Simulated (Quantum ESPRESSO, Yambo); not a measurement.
A series of runs on SnO2 (Cassiterite).

```xyz
6
Lattice="4.7380 0.0000 0.0000 0.0000 4.7380 0.0000 0.0000 0.0000 3.1865" Properties=species:S:1:pos:R:3 pbc="T T T"
Sn    0.0000    0.0000    0.0000
Sn    2.3690    2.3690    1.5933
O     1.4550    1.4550    0.0000
O     0.9140    3.8240    1.5933
O     3.2830    3.2830    0.0000
O     3.8240    0.9140    1.5933
```

The cell and positions come from the Crystallography Open Database and are kept as given unless a step says otherwise.

Gaps on the mesh. One mesh (4×4×4), Godby-Needs plasmon pole, 196 bands in every cell; hydrostatic strain per length. Fractional positions are the same in all cells, though this structure has free coordinates, so these are clamped-ion slopes. Program: Yambo 5.3.0.

| run | strain (%) | PBE gap (eV) | G0W0 gap (eV) |
| --- | --- | --- | --- |
| -2 % | -2 | 2.029 | 3.691 |
| -1 % | -1 | 1.650 | 3.215 |
| +0 % | 0 | 1.289 | 2.748 |
| +2 % | 2 | 0.618 | 1.836 |

Fit the last column against the strain by a parabola and predict the withheld run, +1 % (strain = 1). How good is the prediction?

A parabola y = a + b x + c x² by least squares on 4 rows; the slopes between neighbouring rows, -0.4762, -0.4665 and -0.4559 eV per %, show how far the series bends.

G0W0: 2.748 −0.4635 x +0.0040 x² eV, with an r.m.s. residual of 0.000 eV. It predicts 2.288 eV; the run gave 2.290 eV, a miss of +0.002 eV, 0 % of the range of the series. The prediction is good.

At zero strain the slopes are −353 (PBE) and −464 (G0W0) meV per %. A change of 1 % in length is 3 % in volume, so the volume deformation potential of this gap is -15.45 eV in G0W0.

Limits: not at the basis limit; no spin-orbit coupling; coarse k mesh.

Measured cost of this study's runs, whether or not they are used above (PBE, SnO2, 6 atoms, cutoff 84 Ry), on shared hosts:

| program | run | k-mesh | bands | hardware | runs | wall time |
| --- | --- | --- | --- | --- | --- | --- |
| Quantum ESPRESSO's pw.x | SCF | 4×4×6 | – | 8 MPI ranks of Arm Neoverse V2 | 5 | 18 to 21 s each |
| Quantum ESPRESSO's pw.x | states at fixed density | 4×4×4 | 196 | 8 MPI ranks of Arm Neoverse V2 | 5 | 37 to 42 s each |

Each time is that of one step. Some steps read the files of earlier runs, which need not all be listed here.

[Paths, hosts, dates, memory and timing lines, banners, echoed tables and standing remarks are left out of the program output.]

[Logs are printed without paths, hosts, clocks, repeated set-up lines and the standing remarks that a program may print on its own settings, such as how far it seeks lower states.]

[Runs of the session that timed out or met a known fault of the program may be left out.]

[Hosts, paths, dates, database ids (printed as entryN), source tags and the programs' standing remarks are cut or masked in the printed files.]

[This study's Quantum ESPRESSO runs used version 7.5.]
